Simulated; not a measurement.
Computed results, one entry a study.

```yaml
crystal:
  lattice:
    - [0.0, 5.2433484, 5.2433484]
    - [5.2433484, 0.0, 5.2433484]
    - [5.2433484, 5.2433484, 0.0]
  atoms:
    - { symbol: Cr, position: [0.11921368, 0.11921368, 0.64235895] }
    - { symbol: Cr, position: [0.88078632, 0.35764105, 0.88078632] }
    - { symbol: Cr, position: [0.88078632, 0.88078632, 0.35764105] }
    - { symbol: Cr, position: [0.35764105, 0.88078632, 0.88078632] }
    - { symbol: Cr, position: [0.11921368, 0.11921368, 0.11921368] }
    - { symbol: Cr, position: [0.5, 0.15939188, 0.84060812] }
    - { symbol: Cr, position: [0.5, 0.15939188, 0.5] }
    - { symbol: Cr, position: [0.15939188, 0.5, 0.84060812] }
    - { symbol: Cr, position: [0.84060812, 0.15939188, 0.5] }
    - { symbol: Cr, position: [0.5, 0.5, 0.84060812] }
    - { symbol: Cr, position: [0.15939188, 0.5, 0.5] }
    - { symbol: Cr, position: [0.84060812, 0.5, 0.5] }
    - { symbol: Cr, position: [0.84060812, 0.5, 0.15939188] }
    - { symbol: Cr, position: [0.15939188, 0.84060812, 0.5] }
    - { symbol: Cr, position: [0.5, 0.5, 0.15939188] }
    - { symbol: Cr, position: [0.5, 0.84060812, 0.5] }
    - { symbol: Cr, position: [0.5, 0.84060812, 0.15939188] }
    - { symbol: Cr, position: [0.11921368, 0.64235895, 0.11921368] }
    - { symbol: Cr, position: [0.64235895, 0.11921368, 0.11921368] }
    - { symbol: Cr, position: [0.88078632, 0.88078632, 0.88078632] }
    - { symbol: Cr, position: [0.25, 0.25, 0.25] }
    - { symbol: Cr, position: [0.75, 0.75, 0.75] }
    - { symbol: Cr, position: [0.5, 0.5, 0.5] }
    - { symbol: C, position: [0.22223389, 0.77776611, 0.22223389] }
    - { symbol: C, position: [0.77776611, 0.77776611, 0.22223389] }
    - { symbol: C, position: [0.22223389, 0.22223389, 0.77776611] }
    - { symbol: C, position: [0.22223389, 0.77776611, 0.77776611] }
    - { symbol: C, position: [0.77776611, 0.22223389, 0.22223389] }
    - { symbol: C, position: [0.77776611, 0.22223389, 0.77776611] }
basis:
  ecutwfc: 500
  xc_grid: 2
hamiltonian:
  xc: r2scan
  pseudopotentials: { kind: paw, paw: { folder: soft_1 } }
kpoints:
  mp_grid: { grid: [7, 7, 7] }
scf:
  occupations: { method: fermi_dirac, width: 0.05 }
  max_iter: 150
output:
  forces: true
  stress: true
relax:
  f_tol: 0.01
  max_steps: 60
  cell: {}
checkpoint:
  write: "../r2scan.run"
  compress: false
  write_wavefunctions: false
  write_every: 100000
# title: The energy per atom of Cr23C6 (Fm-3m)
# method: plane-wave PAW DFT, r2SCAN; relaxation of a reference phase for chemical potentials; PAW set soft_1
# program: unnamed code
# settings: cutoff 500 eV, 7×7×7 k-mesh, smearing width 0.05 eV, PAW set soft 1
# cost: 1 run, 2.5 min in all on 4 threads of AMD EPYC 9R14 (Zen 4), shared host (the runs of this entry)
# notes: This run has no spin polarisation, although Cr can carry a moment.
# formation energy from Cr (bcc, antiferromagnetic) and C (diamond): 0.109 eV/atom
# volume per atom, start and end: 9.94 and 9.94 Å³
# cell vectors at the end, lengths: 7.415, 7.415, 7.415 Å
```

Measured cost of this study's runs, whether or not they are used above (cell relaxation, 2 atoms, k-mesh 13×13×13, cutoff 500 eV), all on 2 threads of Arm Neoverse V2, shared host:

| level | formula | wall time |
| --- | --- | --- |
| r2SCAN, spin-polarised | Cr | 27 s |
| r2SCAN | C | 7.3 s |

[Logs are printed without paths, hosts, clocks, repeated set-up lines and the standing remarks that a program may print on its own settings, such as how far it seeks lower states.]

[Hosts, paths, dates, database ids (printed as entryN), source tags and the programs' standing remarks are cut or masked in the printed files.]
